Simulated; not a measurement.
## SiC (P6_3mc): band gap by G0W0 on HSE06

Aim: the quasiparticle gap of SiC (P6_3mc), starting from HSE06.

Method: HSE06, then G0W0 on it, plane waves, PAW.

**Experimental background.**

- Gap 3.2 eV: experimental band gap quoted from earlier work; bulk crystal (quoted in “Local vibrational modes of Si vacancy spin qubits in SiC”, 2020, arxiv:2002.00067).

- Gap 3.285 eV: band gap at low temperature, quoted from earlier experiments; bulk crystal (quoted in “Excitation properties of the divacancy in 4H-SiC”, 2018, arxiv:1804.01167).

- Gap 3.26 eV: band gap at cryogenic temperature; bulk crystal (literature value) (quoted in “Silicon carbide diodes for neutron detection”, 2020, arxiv:2009.14696).

Most raw output is cut from this account.

In doubt: masses and optical values from hybrid runs of this build are listed as unsure (step 3), which bears on the screening that GW takes from such a start.

## Step 1: Set-up

It takes space group P6_3mc (No. 186, hexagonal). Conventional cell: a = 3.076 Å, b = 3.076 Å, c = 10.071 Å, α = 90.00°, β = 90.00°, γ = 120.00°. Si has 4 C at 1.88 to 1.89 Å nearest. Nearest to Si lie 4 C at 1.88 to 1.89 Å. C has 4 Si at 1.88 to 1.89 Å nearest. Nearest to C lie 4 Si at 1.88 to 1.89 Å. Farther neighbours are not listed.

The cell and positions are those that the Materials Project relaxed with its own functionals (PBE, PBE+U or r2SCAN), kept fixed. The default PAW set here is soft_2. Its files were made with PBE.

## Step 2: HSE06 levels on the mesh and at the corners of the zone

The screened hybrid is the usual rung above semilocal functionals: a quarter of exact exchange, cut off beyond a few ångström.

This step: DFT, HSE06, plane waves, PAW.

The input, input.yaml:

```yaml
crystal:
  lattice:
    - [3.0756941497, 0.0, 0.0]
    - [-1.5378470748, 2.6636292679, 0.0]
    - [0.0, 0.0, 10.07064648]
  atoms:
    - { symbol: Si, position: [0.66666667, 0.33333333, 0.93784198] }
    - { symbol: Si, position: [0.33333333, 0.66666667, 0.43784198] }
    - { symbol: Si, position: [0.0, 0.0, 0.68789438] }
    - { symbol: Si, position: [0.0, 0.0, 0.18789438] }
    - { symbol: C, position: [0.66666667, 0.33333333, 0.74980259] }
    - { symbol: C, position: [0.33333333, 0.66666667, 0.24980259] }
    - { symbol: C, position: [0.0, 0.0, 0.50046005] }
    - { symbol: C, position: [0.0, 0.0, 0.00046005] }
kpoints:
  mp_grid: { grid: [6, 6, 2] }
  band_path:
    path:
      - [0.0, 0.0, 0.0]
      - [0.5, 0.0, 0.0]
      - [0.33333333, 0.33333333, 0.0]
      - [0.0, 0.0, 0.5]
      - [0.5, 0.0, 0.5]
      - [0.33333333, 0.33333333, 0.5]
    npoints: 1
hamiltonian:
  xc: hse06
scf:
  occupations: { method: fixed }
  n_extra_bands: 6
output:
  eigenvalues: true
```

Command:

```bash
$ dft run input.yaml --threads 3 --pin off --max-ram 92160MiB --backend cuda --events-out ev --progress --plain --runs-dir out --devices 1 --max-vram 13GiB  # rebuilt from the run's record
```

Run time: 13 s. Hardware: 1 × NVIDIA H100 80GB HBM3 (shared by 6 runs) with 3 threads of AMD EPYC 7R13 (Zen 3), shared host; peak memory 1.3 GiB; 22 s of CPU time.

This step gave:

* gap: 3.141 eV
* valence top at: Γ
* conduction bottom at: M
* least direct gap: 4.377 eV
* exact-exchange fraction: 0.25

The gap is indirect, with the least direct gap 1.24 eV higher.

## Step 3: G0W0 on the 9×9×2 mesh

Now the one-shot GW correction: screening in the RPA, then the self-energy of the levels asked for. This step takes hard PAW files.

This step: G0W0 on HSE06, plane waves, PAW.

Edit input.yaml of step 2 so:

```diff
@@ -15,18 +15,13 @@
 kpoints:
-  mp_grid: { grid: [6, 6, 2] }
-  band_path:
-    path:
-      - [0.0, 0.0, 0.0]
-      - [0.5, 0.0, 0.0]
-      - [0.33333333, 0.33333333, 0.0]
-      - [0.0, 0.0, 0.5]
-      - [0.5, 0.0, 0.5]
-      - [0.33333333, 0.33333333, 0.5]
-    npoints: 1
+  mp_grid: { grid: [9, 9, 2] }
 hamiltonian:
   xc: hse06
+  pseudopotentials: { kind: paw, source: dft }
 scf:
   occupations: { method: fixed }
-  n_extra_bands: 6
-output:
-  eigenvalues: true
+gw:
+  n_empty_bands: 490
+  ecut_chi: 190.0
+  qp_bands: [v2, c2]
+  qp_kpoints: band_edges
+  screening: { model: contour_deformation }
```

It took 2.9 min on 1 × NVIDIA H100 80GB HBM3 (shared by 6 runs) with 3 threads; peak memory 3.5 GiB; 4.4 min of CPU time.

Numbers from this step:

```
bands summed                                 : 506
RPA ε∞ on this mesh (eigenvalues)            : 5.521, 5.521, 5.713
plane waves in the screening matrix          : 497
q-points in the mesh                         : 162
G0W0 gap on the mesh                         : 3.653 eV
k of the valence top                         : 0, 0, 0
k of the conduction bottom                   : 0, 0.4444, 0
starting gap on the mesh                     : 3.262 eV
Z at the valence top                         : 0.8114
Z at the conduction bottom                   : 0.8346
least direct G0W0 gap on the computed points : 4.887 eV
```

The gap on the mesh goes from 3.26 eV to 3.65 eV, a correction of +0.39 eV. Between the two edge states, bare exchange in place of the xc potential would open the gap by 6.17 eV, and correlation takes back 5.78 eV. The start differs from the 3.14 eV found before because this mesh misses an edge (the files differ too).

Limits: finite bands, cutoff and mesh. v1 is the top filled band, c1 the lowest empty one. Levels before and after the correction, in eV, zero at the valence-band top of each column:

```csv
,conduction bottom,valence top
HSE06,3.26,0.00
G0W0,3.65,0.00
```

```csv
,level,occupation,energy (eV)
HSE06,Γ v2-v1,2,0.000
HSE06,Γ c1,0,6.287
HSE06,Γ c2,0,6.894
HSE06,(0 0.444 0) v2,2,-1.740
HSE06,(0 0.444 0) v1,2,-1.207
HSE06,(0 0.444 0) c1,0,3.262
HSE06,(0 0.444 0) c2,0,3.380
G0W0,Γ v2-v1,2,0.000
G0W0,Γ c1,0,6.702
G0W0,Γ c2,0,7.300
G0W0,(0 0.444 0) v2,2,-1.773
G0W0,(0 0.444 0) v1,2,-1.234
G0W0,(0 0.444 0) c1,0,3.653
G0W0,(0 0.444 0) c2,0,3.774
```

Mean over the mesh in bins of 0.25 1/Å. Table of static inverse dielectric function, diagonal by length of q+G:

```csv
length of q+G (Å⁻¹),"static inverse dielectric function, diagonal"
0.27,0.197
0.52,0.231
0.76,0.278
1.00,0.333
1.26,0.393
1.51,0.455
1.76,0.511
2.01,0.568
2.26,0.620
2.51,0.668
2.76,0.712
3.00,0.750
3.25,0.783
3.50,0.814
3.75,0.840
4.00,0.864
4.25,0.885
4.50,0.904
4.75,0.921
5.00,0.935
5.25,0.946
5.50,0.956
5.75,0.965
6.00,0.971
6.25,0.977
6.50,0.982
6.75,0.986
6.97,0.988
```

The parts of the quasiparticle energy at the two band edges (eV; QP = start + Σx + Σc − Vxc):

```csv
run,edge,start,Σx,Σc,Vxc,Z,QP
G0W0,valence top,9.02,-18.31,1.71,-16.30,0.81,8.73
G0W0,conduction bottom,12.28,-7.16,-4.07,-11.32,0.83,12.38
```

For a hybrid start, Vxc holds its share of exact exchange.

## Step 4: Outcome

```json
{"HSE06 gap": "3.14 eV, indirect", "G0W0 gap on the mesh": "3.65 eV, from k = Γ to k = (0.000, 0.444, 0.000)", "GW settings": "9×9×2 mesh, 490 empty bands, screening to 190 eV, hard PAW files", "known limits": "not at the basis limit"}
```

In words: The starting gap on the GW mesh lies 0.12 eV above that of the first step, which used other files or more points, so the gap over the zone is lower by roughly that much. G0W0 changes the gap by +0.39 eV, from 3.26 eV to 3.65 eV on the mesh: the valence edge shifts by −0.30 eV and the conduction edge by +0.10 eV on the run's own scale. Z is 0.81 and 0.83 at the edges, as usual for well-defined quasiparticles. The GW step took 2.9 min, about 13 times the 13 s of the HSE06 step. Bands and cutoff are finite, so the gap is not at the basis limit. The miss can reach some tenths of an eV and take either sign; the mesh is an error of its own. Against experiment, by G0W0@HSE06: the gap of 3.65 eV lies +0.45 eV from the measured 3.2 eV (kind not stated, quoted 2020); the gap of 3.65 eV lies +0.37 eV from the measured 3.285 eV (kind not stated, quoted 2018); the gap of 3.65 eV lies +0.39 eV from the measured 3.26 eV (kind not stated, quoted 2020). The calculation has static nuclei and no excitons; a measured gap holds zero-point and thermal motion, which mostly lowers it.

[Paths, hosts, dates, memory and timing lines, banners, echoed tables and standing remarks are left out of the program output.]

[Logs are printed without paths, hosts, clocks, repeated set-up lines and the standing remarks that a program may print on its own settings, such as how far it seeks lower states.]

[Runs of the session that timed out or met a known fault of the program may be left out.]

[Cells called generated may have been cut or substituted from an entry of the Crystallography Open Database or the Materials Project.]

[Hosts, paths, dates, database ids (printed as entryN), source tags and the programs' standing remarks are cut or masked in the printed files.]
